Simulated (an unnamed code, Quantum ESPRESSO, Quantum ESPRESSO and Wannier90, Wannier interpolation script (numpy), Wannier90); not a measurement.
**Spin Hall response of HfPd**

Aim: the intrinsic spin Hall conductivity of HfPd and its change with filling.

Program: Quantum ESPRESSO and Wannier90. Level of theory: PBE, plane waves, spinors with spin–orbit coupling; Wannier interpolation. Results are calculated unless marked as measured.

In doubt: a PseudoDojo file used here is known to give poor structures and forces, which bears on pressures, cells, forces and phonons.

### 1. The starting structure

Symmetry: Pm-3m, No. 221, cubic system. The conventional cell has a = 3.306 Å, b = 3.306 Å, c = 3.306 Å, α = 90.00°, β = 90.00°, γ = 90.00°. Nearest to Hf lie 8 Pd at 2.86 Å. Pd has 8 Hf at 2.86 Å nearest. Farther neighbours are not listed.

The cell is taken from the Materials Project. The cell comes from a database of computed structures and need not be a phase that has been made.

### 2. The state with spin–orbit coupling

Without spin–orbit coupling the spin Hall conductivity of a non-magnetic crystal vanishes, so the run uses two-component states. It also sets the energy scale for the windows of the Wannier step.

Contents of scf.in:

```
&control
  calculation = 'scf', prefix = 'w', outdir = './tmp', pseudo_dir = './pseudo'
/
&system
  ibrav = 0, nat = 2, ntyp = 2
  ecutwfc = 70
  occupations = 'smearing', smearing = 'fd', degauss = 0.003675
  nbnd = 55
  noncolin = .true., lspinorb = .true.
/
&electrons
  conv_thr = 1e-09, mixing_beta = 0.4, mixing_mode = 'plain', electron_maxstep = 100
/
CELL_PARAMETERS angstrom
 3.30558441 0.00000000 0.00000000
 0.00000000 3.30558441 0.00000000
 0.00000000 0.00000000 3.30558441
ATOMIC_SPECIES
 Hf 1.0 Hf.upf
 Pd 1.0 Pd.upf
ATOMIC_POSITIONS crystal
 Hf 0.00000000 0.00000000 0.00000000
 Pd 0.50000000 0.50000000 0.50000000
K_POINTS automatic
 6 6 6 0 0 0
```

The run is started by

```bash
$ OMP_NUM_THREADS=1 mpirun -n 4 pw.x -nk 4 -in scf.in > scf.out
```

The program printed:

```text
[excerpt: banner, timings and solver notes left out]
Program PWSCF v.7.5 starts
     bravais-lattice index     =            0
     lattice parameter (alat)  =       6.2466  a.u.
     unit-cell volume          =     243.7482 (a.u.)^3
     number of atoms/cell      =            2
     number of atomic types    =            2
     number of electrons       =        30.00
     number of Kohn-Sham states=           55
     kinetic-energy cutoff     =      70.0000  Ry
     charge density cutoff     =     280.0000  Ry
     scf convergence threshold =      1.0E-09
     mixing beta               =       0.4000
     number of iterations used =            8  plain     mixing
     Exchange-correlation= PBE
                           (   1   4   3   4   0   0   0)
     Non magnetic calculation with spin-orbit
     celldm(1)=   6.246649  celldm(2)=   0.000000  celldm(3)=   0.000000
     celldm(4)=   0.000000  celldm(5)=   0.000000  celldm(6)=   0.000000
     crystal axes: (cart. coord. in units of alat)
               a(1) = (   1.000000   0.000000   0.000000 )
               a(2) = (   0.000000   1.000000   0.000000 )
               a(3) = (   0.000000   0.000000   1.000000 )
     reciprocal axes: (cart. coord. in units 2 pi/alat)
               b(1) = (  1.000000  0.000000  0.000000 )
               b(2) = (  0.000000  1.000000  0.000000 )
               b(3) = (  0.000000  0.000000  1.000000 )
     PseudoPot. # 1 for Hf read from file:
     ./pseudo/Hf.upf
     Pseudo is Norm-conserving + core correction, Zval = 12.0
     Generated using ONCVPSP code by D. R. Hamann
     PseudoPot. # 2 for Pd read from file:
     ./pseudo/Pd.upf
     Pseudo is Norm-conserving + core correction, Zval = 18.0
     Generated using ONCVPSP code by D. R. Hamann
     atomic species   valence    mass     pseudopotential
     Hf               12.00     1.00000     Hf( 1.00)
     Pd               18.00     1.00000     Pd( 1.00)
     48 Sym. Ops., with inversion, found
   Cartesian axes
     site n.     atom                  positions (alat units)
         1        Hf     tau(   1) = (   0.0000000   0.0000000   0.0000000  )
         2        Pd     tau(   2) = (   0.5000000   0.5000000   0.5000000  )
     number of k points=    20  Fermi-Dirac smearing, width (Ry)=  0.0037
                       cart. coord. in units 2pi/alat
        k(    1) = (   0.0000000   0.0000000   0.0000000), wk =   0.0046296
        k(    2) = (   0.0000000   0.0000000   0.1666667), wk =   0.0277778
[... cut ...]
   -31.6802 -31.6802 -18.8255 -18.8255 -11.1899 -11.1899 -11.1275 -11.1275
    13.1388  13.1388  13.5713  13.5713  13.6611  13.6611  14.3869  14.3869
    14.5958  14.5958  16.2049  16.2049  16.2735  16.2735  17.3607  17.3607
    20.8947  20.8947  21.8335  21.8335  23.7689  23.7689  24.2175  24.2175
    25.0978  25.0978  27.8108  27.8108  28.5094  28.5094  30.0934  30.0934
    31.4959  31.4959  32.3810  32.3810  38.3391  38.3391  38.9618
          k = 0.3333-0.5000-0.5000 (  2400 PWs)   bands (ev):
   -67.3096 -67.3096 -44.4485 -44.4485 -36.1499 -36.1499 -31.6880 -31.6880
   -31.6821 -31.6821 -18.8369 -18.8369 -11.2128 -11.2128 -11.1514 -11.1514
    13.2775  13.2775  13.5790  13.5790  13.5963  13.5963  14.2347  14.2347
    15.6155  15.6155  16.2003  16.2003  16.2570  16.2570  16.5338  16.5338
    21.4070  21.4070  23.3349  23.3349  23.9389  23.9389  24.2624  24.2624
    24.9496  24.9496  25.2765  25.2765  29.3341  29.3341  30.5776  30.5776
    30.5829  30.5829  30.6558  30.6558  40.0597  40.0599  40.1109
          k =-0.5000-0.5000-0.5000 (  2440 PWs)   bands (ev):
   -67.3096 -67.3096 -44.4456 -44.4456 -36.1514 -36.1514 -31.6871 -31.6871
   -31.6871 -31.6871 -18.8491 -18.8491 -11.2071 -11.2071 -11.2071 -11.2071
    13.5476  13.5476  13.6493  13.6493  13.6493  13.6493  15.6318  15.6318
    15.6318  15.6318  15.6867  15.6867  15.7531  15.7531  15.7531  15.7531
    22.7139  22.7139  23.3992  23.3992  23.3992  23.3992  24.7197  24.7197
    25.9474  25.9474  25.9474  25.9474  25.9513  25.9513  30.2986  30.2986
    30.2986  30.2986  30.4099  30.4099  43.0229  43.0229  43.0230
     the Fermi energy is    17.8967 ev
!    total energy              =    -384.11568971 Ry
     estimated scf accuracy    <          2.2E-10 Ry
     smearing contrib. (-TS)   =      -0.00198418 Ry
     internal energy E=F+TS    =    -384.11370553 Ry
     The total energy is F=E-TS. E is the sum of the following terms:
     one-electron contribution =    -121.24617954 Ry
     hartree contribution      =      76.11599735 Ry
     xc contribution           =     -70.95317597 Ry
     ewald contribution        =    -268.03034737 Ry
     convergence has been achieved in  12 iterations
     XML data file, charge density, pseudopotentials, collected wavefunctions
     Called by init_run:
     Called by electrons:
     Called by c_bands:
     Called by *egterg:
     Called by h_psi:
                                        0.00s GPU  (     229 calls)
     General routines
     Parallel routines
=------------------------------------------------------------------------------=
   JOB DONE.
=------------------------------------------------------------------------------=
=------------------------------------------------------------------------------=
   JOB DONE.
=------------------------------------------------------------------------------=
```

Elapsed: 19 s, on 4 MPI ranks of AMD EPYC 7B13 (Zen 3), shared host.

Read from the output:

```
Fermi energy : 17.90 eV
```

The run, held to time reversal, converged; its Fermi energy lies at 17.90 eV on this program's zero.

### 3. States along a path

A path that lies mostly off the mesh serves as the test of the interpolation.

Contents of bands.in:

```
&control
  calculation = 'bands', prefix = 'w', outdir = './tmp', pseudo_dir = './pseudo', verbosity = 'low'
/
&system
  ibrav = 0, nat = 2, ntyp = 2
  ecutwfc = 70
  occupations = 'smearing', smearing = 'fd', degauss = 0.003675
  nbnd = 55
  noncolin = .true., lspinorb = .true.
/
&electrons
  conv_thr = 1e-09, mixing_beta = 0.4, mixing_mode = 'plain', electron_maxstep = 100, diago_full_acc = .true.
/
CELL_PARAMETERS angstrom
 3.30558441 0.00000000 0.00000000
 0.00000000 3.30558441 0.00000000
 0.00000000 0.00000000 3.30558441
ATOMIC_SPECIES
 Hf 1.0 Hf.upf
 Pd 1.0 Pd.upf
ATOMIC_POSITIONS crystal
 Hf 0.00000000 0.00000000 0.00000000
 Pd 0.50000000 0.50000000 0.50000000
K_POINTS crystal_b
6
 0.00000000 0.00000000 0.00000000 10
 0.00000000 0.50000000 0.00000000 10
 0.50000000 0.50000000 0.00000000 10
 0.00000000 0.00000000 0.00000000 10
 0.50000000 0.50000000 0.50000000 10
 0.00000000 0.50000000 0.00000000 10
```

The run is started by

```bash
$ OMP_NUM_THREADS=1 mpirun -n 4 pw.x -nk 4 -in bands.in > bands.out
```

The program printed:

```text
[excerpt: banner, timings and solver notes left out]
[banner, memory and clock lines left out]
     bravais-lattice index     =            0
     lattice parameter (alat)  =       6.2466  a.u.
     unit-cell volume          =     243.7482 (a.u.)^3
     number of atoms/cell      =            2
     number of atomic types    =            2
     number of electrons       =        30.00
     number of Kohn-Sham states=           55
     kinetic-energy cutoff     =      70.0000  Ry
     charge density cutoff     =     280.0000  Ry
     Exchange-correlation= PBE
[...]
-67.3118 -67.3118 -44.4692 -44.4692 -36.1393 -36.1393 -31.6799 -31.6799
   -31.6590 -31.6590 -18.7645 -18.7645 -11.1589 -11.1589 -10.8920 -10.8920
    13.2059  13.2059  13.3141  13.3141  13.5304  13.5304  14.2377  14.2377
    14.5025  14.5025  14.9641  14.9641  16.8675  16.8675  16.9604  16.9604
    18.8420  18.8420  19.1117  19.1117  21.6285  21.6285  23.3173  23.3173
    30.7650  30.7650  30.7725  30.7725  32.1256  32.1256  32.2884  32.2884
    32.8657  32.8657  34.4345  34.4345  35.0801  35.0801  38.9386
     XML data file, pseudopotentials, collected wavefunctions
                                        0.00s GPU  (     490 calls)
                                        0.00s GPU  (     490 calls)
```

It took 27 s on 4 MPI ranks.

### 4. States on the Wannier mesh

This interface needs every point of a uniform mesh, without symmetry, and many empty states for the outer window.

Contents of nscf.in:

```
&control
  calculation = 'nscf', prefix = 'w', outdir = './tmp', pseudo_dir = './pseudo', verbosity = 'low'
/
&system
  ibrav = 0, nat = 2, ntyp = 2
  ecutwfc = 70
  occupations = 'smearing', smearing = 'fd', degauss = 0.003675
  nbnd = 90
  noncolin = .true., lspinorb = .true.
  nosym = .true., noinv = .true.
/
&electrons
  conv_thr = 1e-09, mixing_beta = 0.4, mixing_mode = 'plain', electron_maxstep = 100, diago_full_acc = .true.
/
CELL_PARAMETERS angstrom
 3.30558441 0.00000000 0.00000000
 0.00000000 3.30558441 0.00000000
 0.00000000 0.00000000 3.30558441
ATOMIC_SPECIES
 Hf 1.0 Hf.upf
 Pd 1.0 Pd.upf
ATOMIC_POSITIONS crystal
 Hf 0.00000000 0.00000000 0.00000000
 Pd 0.50000000 0.50000000 0.50000000
K_POINTS crystal
64
 0.0000000000 0.0000000000 0.0000000000 0.01562500
 0.0000000000 0.0000000000 0.2500000000 0.01562500
 0.0000000000 0.0000000000 0.5000000000 0.01562500
 ... (the rest of the uniform mesh)
```

The run is started by

```bash
$ OMP_NUM_THREADS=1 mpirun -n 4 pw.x -nk 4 -in nscf.in > nscf.out
```

The program printed:

```text
[excerpt: banner, timings and solver notes left out]
[banner, memory and clock lines left out]
     bravais-lattice index     =            0
     lattice parameter (alat)  =       6.2466  a.u.
     unit-cell volume          =     243.7482 (a.u.)^3
     number of atoms/cell      =            2
     number of atomic types    =            2
     number of electrons       =        30.00
     number of Kohn-Sham states=           90
     kinetic-energy cutoff     =      70.0000  Ry
     charge density cutoff     =     280.0000  Ry
[...]
37.3673  37.3673  43.7241  43.7241  44.0064  44.0064  44.0696  44.0696
    44.4801  44.4801  44.6431  44.6431  44.7541  44.7541  46.2649  46.2649
    50.2210  50.2210  50.2753  50.2753  53.7916  53.7916  53.8929  53.8929
    54.9760  54.9760  57.3395  57.3395  57.9952  57.9952  58.1232  58.1232
    58.2770  58.2770
     the Fermi energy is    18.0936 ev
     (compare with:    17.8967 eV, computed in scf)
     XML data file, pseudopotentials, collected wavefunctions
                                        0.00s GPU  (     658 calls)
                                        0.00s GPU  (     658 calls)
```

It took 65 s on 4 MPI ranks; 4.3 min of CPU time.

### 5. Overlaps, projections and spin matrices

Overlaps between neighbouring points give spreads and the position operator; the spin matrices serve the spin current.

Contents of pw2wan.in:

```
&inputpp
  outdir = './tmp', prefix = 'w', seedname = 'w'
  write_mmn = .true., write_amn = .true., write_spn = .true., spn_formatted = .true.
/
```

The run is started by

```bash
$ OMP_NUM_THREADS=1 mpirun -n 4 pw2wannier90.x -in pw2wan.in > pw2wannier90.out
```

The program printed:

```text
[excerpt: banner, timings and solver notes left out]
[banner, memory and clock lines left out]
     Reading nscf_save data
     ./tmp/w.save/
     IMPORTANT: XC functional enforced from input :
     Exchange-correlation= PBE
                           (   1   4   3   4   0   0   0)
     Any further DFT definition will be discarded
     Please, verify this is what you really want
     Reading collected, re-writing distributed wavefunctions
      Spin CASE ( non-collinear )
  Wannier mode is: standalone
  -----------------
  *** Reading nnkp
  -----------------
[...]
0.000000    0.000000    0.000000  1  1  1    1.000000
[... cut ...]
  *** Compute  A projections
  Number of local k points =       64
  AMN calculated
  ---------------
  *** Compute  M
  ---------------
  Number of local k points =       64
  MMN calculated
  ------------------
  *** Compute  Spin
  ------------------
  Number of local k points =       64
  SPIN calculated
  *** Orbital terms are not computed
  *** SHC terms are not computed
  ----------------
  *** Write bands
  ----------------
  *** Plot info is not printed
  *** Parity info is not printed
  ------------
  *** Stop pp
  ------------
     Internal routines:
     Internal routines:
```

Wall time 18 s (4 MPI ranks).

### 6. A changed input

This run tests a mistake that is easy to make.

Contents of w.win:

```
num_wann = 36
num_bands = 74
exclude_bands = 1-16
dis_win_max = 56.3
dis_froz_max = 20.9
dis_num_iter = 100
dis_conv_tol = 1e-7
dis_mix_ratio = 0.8
num_iter = 0
conv_tol = 1e-6
conv_window = 4
num_print_cycles = 50
guiding_centres = true
spinors = true
spn_formatted = true
write_u_matrices = true
num_iters = 100
begin projections
f=0.000000,0.000000,0.000000:s;p;d
f=0.500000,0.500000,0.500000:s;p;d
end projections
begin unit_cell_cart
ang
 3.30558441 0.00000000 0.00000000
 0.00000000 3.30558441 0.00000000
 0.00000000 0.00000000 3.30558441
end unit_cell_cart
begin atoms_frac
Hf 0.00000000 0.00000000 0.00000000
Pd 0.50000000 0.50000000 0.50000000
end atoms_frac
mp_grid = 4 4 4
begin kpoints
 0.0000000000 0.0000000000 0.0000000000
 0.0000000000 0.0000000000 0.2500000000
 0.0000000000 0.0000000000 0.5000000000
 ... (the rest of the uniform mesh)
end kpoints
```

The run is started by

```bash
$ OMP_NUM_THREADS=1 wannier90.x w > wannier90_bad.out
```

The program printed:

```text
[excerpt: banners, tables of k-points and intermediate centres left out]
The following section of file w.win contained unrecognised keywords
 num_iters = 100
 Exiting.......
 Unrecognised keyword(s) in input file, see also output file
 (rank: 0)
```

Hardware: 1 MPI rank.

The input was rejected at the start.

The program's message: “Unrecognised keyword(s) in input file, see also output file”

A key was misspelt on purpose.

Wannier90 stops at any keyword that it doesn't know. The line has to be spelt as in its list of keywords or removed.

### 7. Wannier90

The subspace is chosen for smoothness across the zone with the frozen states kept; with no localisation steps the functions are the projections of the trial orbitals on that subspace.

Edit w.win of step 6 so:

```diff
@@ -16,3 +16,2 @@
 write_u_matrices = true
-num_iters = 100
 begin projections
```

The run is started by

```bash
$ OMP_NUM_THREADS=1 mpirun -n 4 wannier90.x w > wannier90.out
```

The program printed:

```text
[excerpt: banners, tables of k-points and intermediate centres left out]
                                    SYSTEM
                                    ------
                              Lattice Vectors (Ang)
                    a_1     3.305584   0.000000   0.000000
                    a_2     0.000000   3.305584   0.000000
                    a_3     0.000000   0.000000   3.305584
                   Unit Cell Volume:      36.11975  (Ang^3)
                        Reciprocal-Space Vectors (Ang^-1)
                    b_1     1.900779   0.000000   0.000000
                    b_2     0.000000   1.900779   0.000000
                    b_3     0.000000   0.000000   1.900779
 *----------------------------------------------------------------------------*
 |   Site       Fractional Coordinate          Cartesian Coordinate (Ang)     |
 +----------------------------------------------------------------------------+
 | hf   1   0.00000   0.00000   0.00000   |    0.00000   0.00000   0.00000    |
 | pd   1   0.50000   0.50000   0.50000   |    1.65279   1.65279   1.65279    |
 *----------------------------------------------------------------------------*
                                ------------
                                K-POINT GRID
                                ------------
             Grid size =  4 x  4 x  4      Total points =   64
 *---------------------------------- MAIN ------------------------------------*
 |  Number of Wannier Functions               :                36             |
 |  Number of Objective Wannier Functions     :                36             |
 |  Number of input Bloch states              :                74             |
[... cut ...]
  WF centre and spread    4  (  0.000000,  0.000000,  0.000000 )     2.47443331
  WF centre and spread    5  (  0.000000,  0.000000, -0.000000 )     2.47447160
  WF centre and spread    6  (  0.000000,  0.000000,  0.000000 )     2.47447160
  WF centre and spread    7  (  0.000000, -0.000000, -0.000000 )     2.47447160
  WF centre and spread    8  ( -0.000000,  0.000000,  0.000000 )     2.47447160
  WF centre and spread    9  ( -0.000000,  0.000000,  0.000000 )     1.33001213
  WF centre and spread   10  (  0.000000,  0.000000, -0.000000 )     1.33001213
  WF centre and spread   11  ( -0.000000,  0.000000, -0.000000 )     1.20132226
  WF centre and spread   12  ( -0.000000,  0.000000,  0.000000 )     1.20132226
  WF centre and spread   13  (  0.000000, -0.000000, -0.000000 )     1.20132226
  WF centre and spread   14  ( -0.000000, -0.000000,  0.000000 )     1.20132226
  WF centre and spread   15  ( -0.000000,  0.000000, -0.000000 )     1.33001710
  WF centre and spread   16  ( -0.000000,  0.000000,  0.000000 )     1.33001710
  WF centre and spread   17  (  0.000000,  0.000000,  0.000000 )     1.20132243
  WF centre and spread   18  (  0.000000,  0.000000,  0.000000 )     1.20132243
  WF centre and spread   19  (  1.652792,  1.652792,  1.652792 )     1.90778815
  WF centre and spread   20  (  1.652792,  1.652792,  1.652792 )     1.90778815
  WF centre and spread   21  (  1.652792,  1.652792,  1.652792 )     1.96669137
  WF centre and spread   22  (  1.652792,  1.652792,  1.652792 )     1.96669137
  WF centre and spread   23  (  1.652792,  1.652792,  1.652792 )     1.96669170
  WF centre and spread   24  (  1.652792,  1.652792,  1.652792 )     1.96669170
  WF centre and spread   25  (  1.652792,  1.652792,  1.652792 )     1.96669170
  WF centre and spread   26  (  1.652792,  1.652792,  1.652792 )     1.96669170
  WF centre and spread   27  (  1.652792,  1.652792,  1.652792 )     0.73910305
  WF centre and spread   28  (  1.652792,  1.652792,  1.652792 )     0.73910305
  WF centre and spread   29  (  1.652792,  1.652792,  1.652792 )     0.73078418
  WF centre and spread   30  (  1.652792,  1.652792,  1.652792 )     0.73078418
  WF centre and spread   31  (  1.652792,  1.652792,  1.652792 )     0.73078418
  WF centre and spread   32  (  1.652792,  1.652792,  1.652792 )     0.73078418
  WF centre and spread   33  (  1.652792,  1.652792,  1.652792 )     0.73910307
  WF centre and spread   34  (  1.652792,  1.652792,  1.652792 )     0.73910307
  WF centre and spread   35  (  1.652792,  1.652792,  1.652792 )     0.73078421
  WF centre and spread   36  (  1.652792,  1.652792,  1.652792 )     0.73078421
  Sum of centres and spreads ( 29.750260, 29.750260, 29.750260 )    55.01022497
         Spreads (Ang^2)       Omega I      =    32.052109184
        ================       Omega D      =     0.000692970
                               Omega OD     =    22.957422820
    Final Spread (Ang^2)       Omega Total  =    55.010224974
 Writing checkpoint file w.chk... done
 *---------------------------------------------------------------------------*
 |                               PLOTTING                                    |
 *---------------------------------------------------------------------------*
 *===========================================================================*
 *===========================================================================*
 All done: wannier90 exiting
```

This step gave:

| Item | Value |
| --- | --- |
| gauge-invariant spread | 32.05 Å² |
| diagonal spread | 6.93e-4 Å² |
| off-diagonal spread | 22.96 Å² |
| total spread | 55.01 Å² |

(Part 1 of 2 ends here.)

[Logs and program files are shortened in this print: banners, set-up blocks, solver, clock and traceback lines can be left out without a mark of their own.]

[Logs are printed without paths, hosts, clocks, repeated set-up lines and the standing remarks that a program may print on its own settings, such as how far it seeks lower states.]

[Hosts, paths, dates, database ids (printed as entryN), source tags and the programs' standing remarks are cut or masked in the printed files.]

[Where a cell is said to come from a database of computed structures, the database is the Materials Project.]

[Lattice constants of own cells that a recipe calls measured were typed without a cited source.]
